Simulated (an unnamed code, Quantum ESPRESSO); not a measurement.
**KBr: band edges in two programs**

Aim: do two plane-wave programs agree on the gap, masses and deformation potentials of KBr?

Calculated with Quantum ESPRESSO 7.5 and the unnamed code; DFT LDA, scalar-relativistic, plane waves, GBRV ultrasoft pseudopotentials, in the first sound run; inputs show where later runs differ.

**1. The starting structure**

It takes space group Fm-3m (No. 225, cubic). The conventional cell has a = 6.340 Å, b = 6.340 Å, c = 6.340 Å, α = 90.00°, β = 90.00°, γ = 90.00°. Nearest to K lie 6 Br at 3.17 Å. Nearest to Br lie 6 K at 3.17 Å. Farther neighbours and most contacts between anions are not listed.

**2. Ground state, Quantum ESPRESSO**

The self-consistent density of the unstrained cell, on which its band runs build.

The input, scf.in:

```
&CONTROL
  calculation = 'scf'
  prefix      = 'x'
  outdir      = './tmp'
  pseudo_dir  = './pseudo'
  tprnfor     = .true.
  tstress     = .true.
/
&SYSTEM
  ibrav       = 0
  nat         = 2
  ntyp        = 2
  ecutwfc     = 40.0
  ecutrho     = 240.0
  occupations = 'fixed'
  nbnd        = 10
/
&ELECTRONS
  conv_thr         = 1.0d-12
  mixing_beta      = 0.7
  electron_maxstep = 100
/
ATOMIC_SPECIES
 K      39.0983  K.upf
 Br     79.9040  Br.upf
CELL_PARAMETERS angstrom
     0.000000000    3.169916673    3.169916673
     3.169916673    0.000000000    3.169916673
     3.169916673    3.169916673    0.000000000
ATOMIC_POSITIONS crystal
 K      0.000000000   0.000000000   0.000000000
 Br     0.500000000   0.500000000   0.500000000
K_POINTS automatic
 6 6 6 0 0 0
```

Command:

```bash
> OMP_NUM_THREADS=1 mpirun -n 4 pw.x -nk 4 -in scf.in > scf.out
```

The log of the run:

```text
Program PWSCF v.7.5

     This program is part of the open-source Quantum ESPRESSO suite
     for quantum simulation of materials; please cite
         "P. Giannozzi et al., J. Phys.:Condens. Matter 21 395502 (2009);
         "P. Giannozzi et al., J. Phys.:Condens. Matter 29 465901 (2017);
         "P. Giannozzi et al., J. Chem. Phys. 152 154105 (2020);
     in publications or presentations arising from this work. More details at

     Message from routine setup:
     using ibrav=0 with symmetry is DISCOURAGED, use correct ibrav instead

     G-vector sticks info
     --------------------
     sticks:   dense  smooth     PW     G-vecs:    dense   smooth      PW
     Sum        1189     793    241                26933    14649    2445

     Using Slab Decomposition

     bravais-lattice index     =            0
     lattice parameter (alat)  =       8.4715  a.u.
     unit-cell volume          =     429.9027 (a.u.)^3
     number of atoms/cell      =            2
     number of atomic types    =            2
     number of electrons       =        16.00
     number of Kohn-Sham states=           10
     kinetic-energy cutoff     =      40.0000  Ry
     charge density cutoff     =     240.0000  Ry
     scf convergence threshold =      1.0E-12
     mixing beta               =       0.7000
     number of iterations used =            8  plain     mixing
     Exchange-correlation=  SLA  PZ   NOGX NOGC
                           (   1   1   0   0   0   0   0)

     celldm(1)=   8.471527  celldm(2)=   0.000000  celldm(3)=   0.000000
     celldm(4)=   0.000000  celldm(5)=   0.000000  celldm(6)=   0.000000

     crystal axes: (cart. coord. in units of alat)
               a(1) = (   0.000000   0.707107   0.707107 )
               a(2) = (   0.707107   0.000000   0.707107 )
               a(3) = (   0.707107   0.707107   0.000000 )

     reciprocal axes: (cart. coord. in units 2 pi/alat)
               b(1) = ( -0.707107  0.707107  0.707107 )
               b(2) = (  0.707107 -0.707107  0.707107 )
               b(3) = (  0.707107  0.707107 -0.707107 )

     PseudoPot. # 1 for K  read from file:
     ./pseudo/K.upf
     Pseudo is Ultrasoft + core correction, Zval =  9.0
     Using radial grid of  841 points,  6 beta functions with:
                l(1) =   0
                l(2) =   0
                l(3) =   1
                l(4) =   1
                l(5) =   2
                l(6) =   2
     Q(r) pseudized with  6 coefficients,  rinner =    1.500   1.500   1.500
                                                       1.500   1.500

     PseudoPot. # 2 for Br read from file:
     ./pseudo/Br.upf
     Pseudo is Ultrasoft + core correction, Zval =  7.0
     Using radial grid of  879 points,  6 beta functions with:
                l(1) =   0
                l(2) =   0
                l(3) =   1
                l(4) =   1
                l(5) =   2
                l(6) =   2
     Q(r) pseudized with  8 coefficients,  rinner =    1.100   1.100   1.100
                                                       1.100   1.100

     atomic species   valence    mass     pseudopotential
     K                 9.00    39.09830     K ( 1.00)
     Br                7.00    79.90400     Br( 1.00)

     48 Sym. Ops., with inversion, found

   Cartesian axes

     site n.     atom                  positions (alat units)
         1        K      tau(   1) = (   0.0000000   0.0000000   0.0000000  )
         2        Br     tau(   2) = (   0.7071068   0.7071068   0.7071068  )

     number of k points=    16
                       cart. coord. in units 2pi/alat
        k(    1) = (   0.0000000   0.0000000   0.0000000), wk =   0.0092593
        k(    2) = (   0.1178511   0.1178511  -0.1178511), wk =   0.0740741
        k(    3) = (   0.2357023   0.2357023  -0.2357023), wk =   0.0740741
        k(    4) = (  -0.3535534  -0.3535534   0.3535534), wk =   0.0370370
        k(    5) = (   0.2357023   0.0000000  -0.0000000), wk =   0.0555556
        k(    6) = (   0.3535534   0.1178511  -0.1178511), wk =   0.2222222
        k(    7) = (  -0.2357023  -0.4714045   0.4714045), wk =   0.2222222
        k(    8) = (  -0.1178511  -0.3535534   0.3535534), wk =   0.2222222
        k(    9) = (   0.0000000  -0.2357023   0.2357023), wk =   0.1111111
        k(   10) = (   0.4714045   0.0000000  -0.0000000), wk =   0.0555556
        k(   11) = (  -0.1178511  -0.5892557   0.5892557), wk =   0.2222222
        k(   12) = (  -0.0000000  -0.4714045   0.4714045), wk =   0.1111111
        k(   13) = (  -0.7071068   0.0000000   0.0000000), wk =   0.0277778
        k(   14) = (  -0.2357023  -0.4714045   0.7071068), wk =   0.2222222
        k(   15) = (  -0.1178511  -0.3535534   0.5892557), wk =   0.2222222
        k(   16) = (  -0.7071068   0.2357023   0.0000000), wk =   0.1111111

     Dense  grid:    26933 G-vectors     FFT dimensions: (  45,  45,  45)

     Smooth grid:    14649 G-vectors     FFT dimensions: (  36,  36,  36)

     Check: negative core charge=   -0.000001

     Initial potential from superposition of free atoms

     starting charge      15.4972, renormalised to      16.0000
     Starting wfcs are   12 randomized atomic wfcs

     per-process dynamical memory:    41.5 Mb

     Self-consistent Calculation

     iteration #  1     ecut=    40.00 Ry     beta= 0.70
     Davidson diagonalization with overlap
     ethr =  1.00E-02,  avg # of iterations =  5.5

     Threshold (ethr) on eigenvalues was too large:
     Diagonalizing with lowered threshold

     Davidson diagonalization with overlap
     ethr =  5.95E-04,  avg # of iterations =  3.6

     total energy              =    -103.74946746 Ry
     estimated scf accuracy    <       0.08528030 Ry

     iteration #  2     ecut=    40.00 Ry     beta= 0.70
     Davidson diagonalization with overlap
     ethr =  5.33E-04,  avg # of iterations =  2.6

     total energy              =    -103.77713779 Ry
     estimated scf accuracy    <       0.00921524 Ry

     iteration #  3     ecut=    40.00 Ry     beta= 0.70
     Davidson diagonalization with overlap
     ethr =  5.76E-05,  avg # of iterations =  8.6

     total energy              =    -103.77996686 Ry
     estimated scf accuracy    <       0.00056134 Ry

     iteration #  4     ecut=    40.00 Ry     beta= 0.70
     Davidson diagonalization with overlap
     ethr =  3.51E-06,  avg # of iterations =  7.1

     total energy              =    -103.78043301 Ry
     estimated scf accuracy    <       0.00013734 Ry

     iteration #  5     ecut=    40.00 Ry     beta= 0.70
     Davidson diagonalization with overlap
     ethr =  8.58E-07,  avg # of iterations =  2.6

     total energy              =    -103.78045132 Ry
     estimated scf accuracy    <       0.00000785 Ry

     iteration #  6     ecut=    40.00 Ry     beta= 0.70
     Davidson diagonalization with overlap
     ethr =  4.90E-08,  avg # of iterations =  5.7

     total energy              =    -103.78045824 Ry
     estimated scf accuracy    <       0.00000976 Ry

     iteration #  7     ecut=    40.00 Ry     beta= 0.70
     Davidson diagonalization with overlap
     ethr =  4.90E-08,  avg # of iterations =  3.0

     total energy              =    -103.78046086 Ry
     estimated scf accuracy    <       0.00000010 Ry

     iteration #  8     ecut=    40.00 Ry     beta= 0.70
     Davidson diagonalization with overlap
     ethr =  6.23E-10,  avg # of iterations =  6.4

     total energy              =    -103.78046105 Ry
     estimated scf accuracy    <       0.00000005 Ry

     iteration #  9     ecut=    40.00 Ry     beta= 0.70
     Davidson diagonalization with overlap
     ethr =  3.31E-10,  avg # of iterations =  2.0

     total energy              =    -103.78046105 Ry
     estimated scf accuracy    <       0.00000001 Ry

     iteration # 10     ecut=    40.00 Ry     beta= 0.70
     Davidson diagonalization with overlap
     ethr =  6.83E-11,  avg # of iterations =  4.2

     total energy              =    -103.78046106 Ry
     estimated scf accuracy    <          2.2E-09 Ry

     iteration # 11     ecut=    40.00 Ry     beta= 0.70
     Davidson diagonalization with overlap
     ethr =  1.37E-11,  avg # of iterations =  3.5

     total energy              =    -103.78046106 Ry
     estimated scf accuracy    <          5.6E-10 Ry

     iteration # 12     ecut=    40.00 Ry     beta= 0.70
     Davidson diagonalization with overlap
     ethr =  3.47E-12,  avg # of iterations =  3.2

     total energy              =    -103.78046106 Ry
     estimated scf accuracy    <          2.4E-11 Ry

     iteration # 13     ecut=    40.00 Ry     beta= 0.70
     Davidson diagonalization with overlap
     ethr =  1.53E-13,  avg # of iterations =  6.9

     End of self-consistent calculation

          k = 0.0000 0.0000 0.0000 (  1837 PWs)   bands (ev):

   -25.5347 -10.8291  -9.2125  -9.2125  -9.2125   1.7009   1.7009   1.7009
     6.0642   9.0525

          k = 0.1179 0.1179-0.1179 (  1868 PWs)   bands (ev):

   -25.5317 -10.8854  -9.2153  -9.2153  -9.1321   1.2157   1.5734   1.5734
     6.8242   8.9243

          k = 0.2357 0.2357-0.2357 (  1853 PWs)   bands (ev):

   -25.5257 -10.9853  -9.2191  -9.2191  -8.9808   0.4849   1.3394   1.3394
     7.8861   9.4294

          k =-0.3536-0.3536 0.3536 (  1850 PWs)   bands (ev):

   -25.5227 -11.0304  -9.2214  -9.2214  -8.9087   0.1837   1.2310   1.2310
     8.1963  10.0677

          k = 0.2357 0.0000-0.0000 (  1840 PWs)   bands (ev):

   -25.5307 -10.8783  -9.2282  -9.2282  -9.1207   1.0863   1.5915   1.5915
     6.9686   8.3362

          k = 0.3536 0.1179-0.1179 (  1843 PWs)   bands (ev):

   -25.5258 -10.9171  -9.2383  -9.2355  -9.0630   0.6654   1.3593   1.4305
     7.8866   8.3603

          k =-0.2357-0.4714 0.4714 (  1831 PWs)   bands (ev):

   -25.5218 -10.9587  -9.2520  -9.2349  -8.9964   0.3903   1.1470   1.2634
     8.3392   9.5449

          k =-0.1179-0.3536 0.3536 (  1837 PWs)   bands (ev):

   -25.5228 -10.9645  -9.2642  -9.2214  -8.9822   0.4241   1.2099   1.2462
     8.4307   9.4184

          k = 0.0000-0.2357 0.2357 (  1841 PWs)   bands (ev):

   -25.5277 -10.9298  -9.2460  -9.2114  -9.0472   0.7827   1.3952   1.4508
     7.6875   8.7180

          k = 0.4714 0.0000-0.0000 (  1832 PWs)   bands (ev):

   -25.5230 -10.8203  -9.2599  -9.2599  -9.1918   0.6616   1.4248   1.4248
     7.4304   8.3564

          k =-0.1179-0.5893 0.5893 (  1839 PWs)   bands (ev):

   -25.5202 -10.7932  -9.3210  -9.2626  -9.1861   0.7058   1.1622   1.3289
     7.5997   9.3223

          k =-0.0000-0.4714 0.4714 (  1842 PWs)   bands (ev):

   -25.5200 -10.8700  -9.3279  -9.2433  -9.0721   0.6768   0.9507   1.2413
     8.4807   9.7347

          k =-0.7071 0.0000 0.0000 (  1804 PWs)   bands (ev):

   -25.5193 -10.6936  -9.3748  -9.2756  -9.2756   0.7228   1.3620   1.3620
     7.0917   9.0133

          k =-0.2357-0.4714 0.7071 (  1835 PWs)   bands (ev):

   -25.5220 -10.8872  -9.2825  -9.2507  -9.0723   0.5948   1.2350   1.2394
     8.2437   8.8988

          k =-0.1179-0.3536 0.5893 (  1828 PWs)   bands (ev):

   -25.5200 -10.8700  -9.2998  -9.2777  -9.0649   0.6490   1.0390   1.1794
     8.7781   9.1562

          k =-0.7071 0.2357 0.0000 (  1824 PWs)   bands (ev):

   -25.5192 -10.7807  -9.3500  -9.3008  -9.1406   0.8413   1.0780   1.1516
     7.9701   9.8045

     highest occupied, lowest unoccupied level (ev):     1.7009    6.0642

!    total energy              =    -103.78046106 Ry
     estimated scf accuracy    <          3.5E-13 Ry

     The total energy is the sum of the following terms:
     one-electron contribution =     -25.79388688 Ry
     hartree contribution      =      18.04778077 Ry
     xc contribution           =     -34.82360145 Ry
     ewald contribution        =     -61.21075350 Ry

     convergence has been achieved in  13 iterations

     Forces acting on atoms (cartesian axes, Ry/au):

     atom    1 type  1   force =     0.00000000    0.00000000   -0.00000000
     atom    2 type  2   force =    -0.00000000    0.00000000    0.00000000

     Total force =     0.000000     Total SCF correction =     0.000000

     Computing stress (Cartesian axis) and pressure

          total   stress  (Ry/bohr**3)                   (kbar)     P=       -3.54
  -0.00002406   0.00000000   0.00000000           -3.54        0.00        0.00
   0.00000000  -0.00002406   0.00000000            0.00       -3.54        0.00
   0.00000000   0.00000000  -0.00002406            0.00        0.00       -3.54

     Writing all to output data dir ./tmp/x.save/ :
     XML data file, charge density, pseudopotentials, collected wavefunctions

   JOB DONE.
```

It took 5 s on 4 MPI ranks of Arm Neoverse V1, shared host; peak memory 0.08 GiB; 20 s of CPU time.

This step gave:

- free energy: -1412.0051 eV
- energy per atom: -706.0026 eV
- volume per atom: 31.85 Å³
- pressure: -0.3540 GPa
- gap on the ground-state mesh: 4.363 eV

At this level the gap is 4.36 eV on the k-mesh of the self-consistent run, which can miss the band edges.

[end of part 1 of 4]

[Launcher and loader lines and one remark on files are left out of these logs.]

[Logs are printed without paths, hosts, clocks, repeated set-up lines and the standing remarks that a program may print on its own settings, such as how far it seeks lower states.]

[Hosts, paths, dates, database ids (printed as entryN), source tags and the programs' standing remarks are cut or masked in the printed files.]
